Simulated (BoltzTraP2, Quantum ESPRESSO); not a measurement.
# Band extrema and thermoelectric coefficients of HfS2

Aim: where do the bands of HfS2 have their extrema, how heavy are electrons and holes, and what Seebeck coefficient follows?

Main program and level: Quantum ESPRESSO 7.5; DFT PBE, scalar-relativistic, plane waves, PseudoDojo norm-conserving pseudopotentials.

The experiments to compare with:

“Stress-Tuned Optical Transitions in Layered 1T-MX2 (M= Hf, Zr, Sn; X= S, Se) Crystals” (2022, arxiv:2210.12074) quotes from earlier work for HfS2, 1T octahedral layered (bulk crystal): band gap (fundamental indirect gap, quoted from earlier experiment) 1.96 eV [Literature value; other experiments cited in the same table give 1.80 and 1.87 eV.].

**1. The structure**

The structure is trigonal, space group P-3m1 (No. 164). The conventional cell has a = 3.640 Å, b = 3.640 Å, c = 6.056 Å, α = 90.00°, β = 90.00°, γ = 120.00°. Hf has 6 S at 2.54 Å nearest. S has 3 Hf at 2.54 Å nearest. Farther neighbours and most contacts between anions are not listed.

**2. A first look on a coarse mesh**

A coarse mesh with broad smearing shows cheaply whether there is a gap and how far the cell is from rest. The later settings follow from it.

probe.in

```
&CONTROL
  calculation = 'scf'
  prefix      = 'x'
  outdir      = './tmp'
  pseudo_dir  = './pseudo'
  tprnfor     = .true.
  tstress     = .true.
  verbosity   = 'high'
/
&SYSTEM
  ibrav       = 0
  nat         = 3
  ntyp        = 2
  ecutwfc     = 58.0
  occupations = 'smearing'
  smearing    = 'gaussian'
  degauss     = 0.01
/
&ELECTRONS
  conv_thr         = 1.0d-07
  mixing_beta      = 0.7
  electron_maxstep = 100
/
ATOMIC_SPECIES
 Hf    178.4900  Hf.upf
 S      32.0600  S.upf
CELL_PARAMETERS angstrom
     3.639664000    0.000000000    0.000000000
    -1.819832000    3.152042000    0.000000000
     0.000000000    0.000000000    6.055562000
ATOMIC_POSITIONS crystal
 Hf     0.000000000   0.000000000   0.000000000
 S      0.666667000   0.333333000   0.763952000
 S      0.333333000   0.666667000   0.236048000
K_POINTS automatic
 6 6 4 0 0 0
```

Launch:

```
$ OMP_NUM_THREADS=1 mpirun -n 8 pw.x -nk 8 -in probe.in > probe.out
```

The program printed:

```text
Program PWSCF v.7.5

     This program is part of the open-source Quantum ESPRESSO suite
     for quantum simulation of materials; please cite
         "P. Giannozzi et al., J. Phys.:Condens. Matter 21 395502 (2009);
         "P. Giannozzi et al., J. Phys.:Condens. Matter 29 465901 (2017);
         "P. Giannozzi et al., J. Chem. Phys. 152 154105 (2020);
     in publications or presentations arising from this work. More details at

     Message from routine setup:
     using ibrav=0 with symmetry is DISCOURAGED, use correct ibrav instead

     G-vector sticks info
     --------------------
     sticks:   dense  smooth     PW     G-vecs:    dense   smooth      PW
     Sum         757     757    223                27991    27991    4477

     Using Slab Decomposition

     bravais-lattice index     =            0
     lattice parameter (alat)  =       6.8780  a.u.
     unit-cell volume          =     468.8181 (a.u.)^3
     number of atoms/cell      =            3
     number of atomic types    =            2
     number of electrons       =        24.00
     number of Kohn-Sham states=           16
     kinetic-energy cutoff     =      58.0000  Ry
     charge density cutoff     =     232.0000  Ry
     scf convergence threshold =      1.0E-07
     mixing beta               =       0.7000
     number of iterations used =            8  plain     mixing
     Exchange-correlation= PBE
                           (   1   4   3   4   0   0   0)

     celldm(1)=   6.877968  celldm(2)=   0.000000  celldm(3)=   0.000000
     celldm(4)=   0.000000  celldm(5)=   0.000000  celldm(6)=   0.000000

     crystal axes: (cart. coord. in units of alat)
               a(1) = (   1.000000   0.000000   0.000000 )
               a(2) = (  -0.500000   0.866026   0.000000 )
               a(3) = (   0.000000   0.000000   1.663770 )

     reciprocal axes: (cart. coord. in units 2 pi/alat)
               b(1) = (  1.000000  0.577350 -0.000000 )
               b(2) = (  0.000000  1.154700  0.000000 )
               b(3) = (  0.000000 -0.000000  0.601045 )

     PseudoPot. # 1 for Hf read from file:
     ./pseudo/Hf.upf
     Pseudo is Norm-conserving + core correction, Zval = 12.0
     Using radial grid of 1656 points,  8 beta functions with:
                l(1) =   0
                l(2) =   0
                l(3) =   1
                l(4) =   1
                l(5) =   2
                l(6) =   2
                l(7) =   3
                l(8) =   3

     PseudoPot. # 2 for S  read from file:
     ./pseudo/S.upf
     Pseudo is Norm-conserving + core correction, Zval =  6.0
     Using radial grid of 1148 points,  6 beta functions with:
                l(1) =   0
                l(2) =   0
                l(3) =   1
                l(4) =   1
                l(5) =   2
                l(6) =   2

     atomic species   valence    mass     pseudopotential
     Hf               12.00   178.49000     Hf( 1.00)
     S                 6.00    32.06000     S ( 1.00)

     12 Sym. Ops., with inversion, found

                                    s                        frac. trans.

      isym =  1     identity

 cryst.   s( 1) = (     1          0          0      )
                  (     0          1          0      )
                  (     0          0          1      )

 cart.    s( 1) = (  1.0000000  0.0000000  0.0000000 )
                  (  0.0000000  1.0000000  0.0000000 )
                  (  0.0000000  0.0000000  1.0000000 )

      isym =  2     180 deg rotation - cart. axis [1,0,0]

 cryst.   s( 2) = (     1          0          0      )
                  (    -1         -1          0      )
                  (     0          0         -1      )

 cart.    s( 2) = (  1.0000000  0.0000000  0.0000000 )
                  (  0.0000000 -1.0000000  0.0000000 )
                  (  0.0000000  0.0000000 -1.0000000 )

      isym =  3     120 deg rotation - cryst. axis [0,0,1]

 cryst.   s( 3) = (     0          1          0      )
                  (    -1         -1          0      )
                  (     0          0          1      )

 cart.    s( 3) = ( -0.5000000 -0.8660253  0.0000000 )
                  (  0.8660255 -0.5000000  0.0000000 )
                  (  0.0000000  0.0000000  1.0000000 )

      isym =  4     120 deg rotation - cryst. axis [0,0,-1]

 cryst.   s( 4) = (    -1         -1          0      )
                  (     1          0          0      )
                  (     0          0          1      )

 cart.    s( 4) = ( -0.5000000  0.8660253  0.0000000 )
                  ( -0.8660255 -0.5000000  0.0000000 )
                  (  0.0000000  0.0000000  1.0000000 )

      isym =  5     180 deg rotation - cryst. axis [0,1,0]

 cryst.   s( 5) = (    -1         -1          0      )
[...]
cart.    s( 5) = ( -0.5000000 -0.8660253  0.0000000 )
[...]
isym =  6     180 deg rotation - cryst. axis [1,1,0]

 cryst.   s( 6) = (     0          1          0      )
[...]
cart.    s( 6) = ( -0.5000000  0.8660253  0.0000000 )
[...]
isym =  7     inversion

 cryst.   s( 7) = (    -1          0          0      )
[...]
cart.    s( 7) = ( -1.0000000  0.0000000  0.0000000 )
[...]
isym =  8     inv. 180 deg rotation - cart. axis [1,0,0]

 cryst.   s( 8) = (    -1          0          0      )
[...]
cart.    s( 8) = ( -1.0000000  0.0000000  0.0000000 )
[...]
isym =  9     inv. 120 deg rotation - cryst. axis [0,0,1]

 cryst.   s( 9) = (     0         -1          0      )
[...]
cart.    s( 9) = (  0.5000000  0.8660253  0.0000000 )
[...]
isym = 10     inv. 120 deg rotation - cryst. axis [0,0,-1]

 cryst.   s(10) = (     1          1          0      )
[...]
cart.    s(10) = (  0.5000000 -0.8660253  0.0000000 )
[...]
isym = 11     inv. 180 deg rotation - cryst. axis [0,1,0]

 cryst.   s(11) = (     1          1          0      )
                  (     0         -1          0      )
                  (     0          0          1      )

 cart.    s(11) = (  0.5000000  0.8660253  0.0000000 )
                  (  0.8660255 -0.5000000  0.0000000 )
                  (  0.0000000  0.0000000  1.0000000 )

      isym = 12     inv. 180 deg rotation - cryst. axis [1,1,0]

 cryst.   s(12) = (     0         -1          0      )
                  (    -1          0          0      )
                  (     0          0          1      )

[...]
k = 0.0000 0.3849-0.3005 (  3490 PWs)   bands (ev):

[...]
occupation numbers
[...]
k = 0.0000-0.5774 0.0000 (  3498 PWs)   bands (ev):

[...]
occupation numbers
[...]
k = 0.0000-0.5774 0.1503 (  3496 PWs)   bands (ev):

[...]
occupation numbers
[...]
k = 0.0000-0.5774-0.3005 (  3500 PWs)   bands (ev):

[...]
occupation numbers
[...]
k = 0.1667 0.2887 0.0000 (  3481 PWs)   bands (ev):

[...]
occupation numbers
[...]
k = 0.1667 0.2887 0.1503 (  3499 PWs)   bands (ev):

[...]
occupation numbers
[...]
k = 0.1667 0.2887-0.3005 (  3502 PWs)   bands (ev):

[...]
occupation numbers
[...]
k = 0.1667 0.4811 0.0000 (  3488 PWs)   bands (ev):

[...]
occupation numbers
[...]
k = 0.1667 0.4811 0.1503 (  3492 PWs)   bands (ev):

[...]
occupation numbers
[...]
k = 0.1667 0.4811-0.3005 (  3504 PWs)   bands (ev):

[...]
occupation numbers
[...]
k = 0.3333 0.5774 0.0000 (  3498 PWs)   bands (ev):

[...]
occupation numbers
[...]
k = 0.3333 0.5774 0.1503 (  3498 PWs)   bands (ev):

[...]
occupation numbers
[...]
k = 0.3333 0.5774-0.3005 (  3486 PWs)   bands (ev):

[...]
occupation numbers
[...]
k = 0.0000 0.1925-0.1503 (  3516 PWs)   bands (ev):

[...]
occupation numbers
[...]
k = 0.0000 0.3849-0.1503 (  3482 PWs)   bands (ev):

   -55.2796 -23.9625 -23.9022 -23.8518  -5.2045  -4.8255   2.7352   3.3743
     4.3006   4.3100   5.5305   5.5361   8.2137  10.4346  10.5742  12.7937

     occupation numbers
     1.0000   1.0000   1.0000   1.0000   1.0000   1.0000   1.0000   1.0000
     1.0000   1.0000   1.0000   1.0000   0.0000   0.0000   0.0000   0.0000

          k =-0.1667 0.4811-0.1503 (  3492 PWs)   bands (ev):

   -55.2781 -23.9844 -23.8938 -23.8869  -4.9157  -4.7354   2.4148   3.3652
     4.1683   4.5175   4.7547   5.3416   8.9448  10.1518  10.7800  12.2733

     occupation numbers
     1.0000   1.0000   1.0000   1.0000   1.0000   1.0000   1.0000   1.0000
     1.0000   1.0000   1.0000   1.0000   0.0000   0.0000   0.0000   0.0000

     the Fermi energy is     7.3246 ev

!    total energy              =    -157.18769430 Ry
     estimated scf accuracy    <       0.00000007 Ry
     smearing contrib. (-TS)   =      -0.00000000 Ry
     internal energy E=F+TS    =    -157.18769430 Ry

     The total energy is F=E-TS. E is the sum of the following terms:
     one-electron contribution =     -59.99939333 Ry
     hartree contribution      =      37.04972868 Ry
     xc contribution           =     -41.12127476 Ry
     ewald contribution        =     -93.11675490 Ry

     convergence has been achieved in   8 iterations

     Forces acting on atoms (cartesian axes, Ry/au):

     atom    1 type  1   force =     0.00000000   -0.00000000    0.00000000
     atom    2 type  2   force =     0.00000000    0.00000000   -0.00748156
     atom    3 type  2   force =     0.00000000    0.00000000    0.00748156
     The non-local contrib.  to forces
     atom    1 type  1   force =    -0.00000000    0.00000000    0.00000000
     atom    2 type  2   force =     0.00000000    0.00000000    0.09277208
     atom    3 type  2   force =     0.00000000   -0.00000000   -0.09277208
     The ionic contribution  to forces
     atom    1 type  1   force =    -0.00000000   -0.00000000   -0.00000000
     atom    2 type  2   force =    -0.00000555    0.00000409   -9.08137619
     atom    3 type  2   force =     0.00000555   -0.00000409    9.08137619
     The local contribution  to forces
     atom    1 type  1   force =     0.00000000    0.00000000    0.00000000
     atom    2 type  2   force =    -0.00001225    0.00000650    8.98127037
     atom    3 type  2   force =     0.00001225   -0.00000650   -8.98127037
     The core correction contribution to forces
     atom    1 type  1   force =     0.00000000    0.00000000    0.00000000
     atom    2 type  2   force =     0.00000144   -0.00000083    0.00037650
     atom    3 type  2   force =    -0.00000144    0.00000083   -0.00037650
     The Hubbard contrib.    to forces
     atom    1 type  1   force =     0.00000000    0.00000000    0.00000000
     atom    2 type  2   force =     0.00000000    0.00000000    0.00000000
     atom    3 type  2   force =     0.00000000    0.00000000    0.00000000
     The SCF correction term to forces
     atom    1 type  1   force =    -0.00000000   -0.00000000   -0.00000000
     atom    2 type  2   force =    -0.00000000    0.00000000   -0.00052432
     atom    3 type  2   force =     0.00000000   -0.00000000    0.00052432

     Total force =     0.010581     Total SCF correction =     0.000742

     Computing stress (Cartesian axis) and pressure

          total   stress  (Ry/bohr**3)                   (kbar)     P=       17.83
   0.00010535   0.00000000   0.00000000           15.50        0.00        0.00
   0.00000000   0.00010535   0.00000000            0.00       15.50        0.00
   0.00000000   0.00000000   0.00015286            0.00        0.00       22.49

     kinetic stress (kbar)   9233.72      0.00      0.00
                                0.00   9233.72     -0.00
                                0.00     -0.00   9296.24

     local   stress (kbar) -14924.08      0.01     -0.01
                                0.01 -14924.07      0.00
                               -0.01      0.00  11796.06

     nonloc. stress (kbar)   5629.14     -0.00      0.00
                               -0.00   5629.14      0.00
                                0.00     -0.00   5614.50

     hartree stress (kbar)   7644.97     -0.00      0.00
                               -0.00   7644.97     -0.00
                                0.00     -0.00  -3664.53

     exc-cor stress (kbar)   3221.45     -0.00      0.00
                               -0.00   3221.45     -0.00
                                0.00     -0.00   3215.22

     corecor stress (kbar)  -6199.03      0.00     -0.00
                                0.00  -6199.03      0.00
                               -0.00      0.00  -6198.32

     ewald   stress (kbar)  -4590.67     -0.01      0.01
                               -0.01  -4590.69     -0.01
                                0.01     -0.01 -20036.68

     hubbard stress (kbar)      0.00      0.00      0.00
                                0.00      0.00      0.00
                                0.00      0.00      0.00

     DFT-D   stress (kbar)      0.00      0.00      0.00
[...]
XDM     stress (kbar)      0.00      0.00      0.00
[...]
dft-nl  stress (kbar)      0.00      0.00      0.00
                                0.00      0.00      0.00
                                0.00      0.00      0.00

     TS-vdW  stress (kbar)      0.00      0.00      0.00
                                0.00      0.00      0.00
                                0.00      0.00      0.00

     MDB     stress (kbar)      0.00      0.00      0.00
                                0.00      0.00      0.00
                                0.00      0.00      0.00

     3D-RISM stress (kbar)      0.00      0.00      0.00
                                0.00      0.00      0.00
                                0.00      0.00      0.00

     Writing all to output data dir ./tmp/x.save/ :
     XML data file, charge density, pseudopotentials, collected wavefunctions

   JOB DONE.
```

The job ended after 6.7 s (8 MPI ranks of Arm Neoverse N1, shared host; peak memory 0.08 GiB).

A gap read on the k-mesh alone can miss the band edges.

This step gave:

```yaml
free_energy: -2138.6475 eV
energy_per_atom: -712.8825 eV
volume_per_atom: 23.16 Å³
pressure: 1.783 GPa
gap_on_the_ground_state_mesh: 1.239 eV
```

Force by atom:

```tsv
atom	x (eV/Å)	y (eV/Å)	z (eV/Å)	size
Hf1	0.000	0.000	0.000	0.000
S2	0.000	0.000	-0.192	0.192
S3	0.000	0.000	0.192	0.192
```

The cell starts compressed (1.8 GPa), and the mesh shows a gap of 1.24 eV.

[end of part 1 of 5]

[Launcher and loader lines and one remark on files are left out of these logs.]

[Logs are printed without paths, hosts, clocks, repeated set-up lines and the standing remarks that a program may print on its own settings, such as how far it seeks lower states.]

[Hosts, paths, dates, database ids (printed as entryN), source tags and the programs' standing remarks are cut or masked in the printed files.]
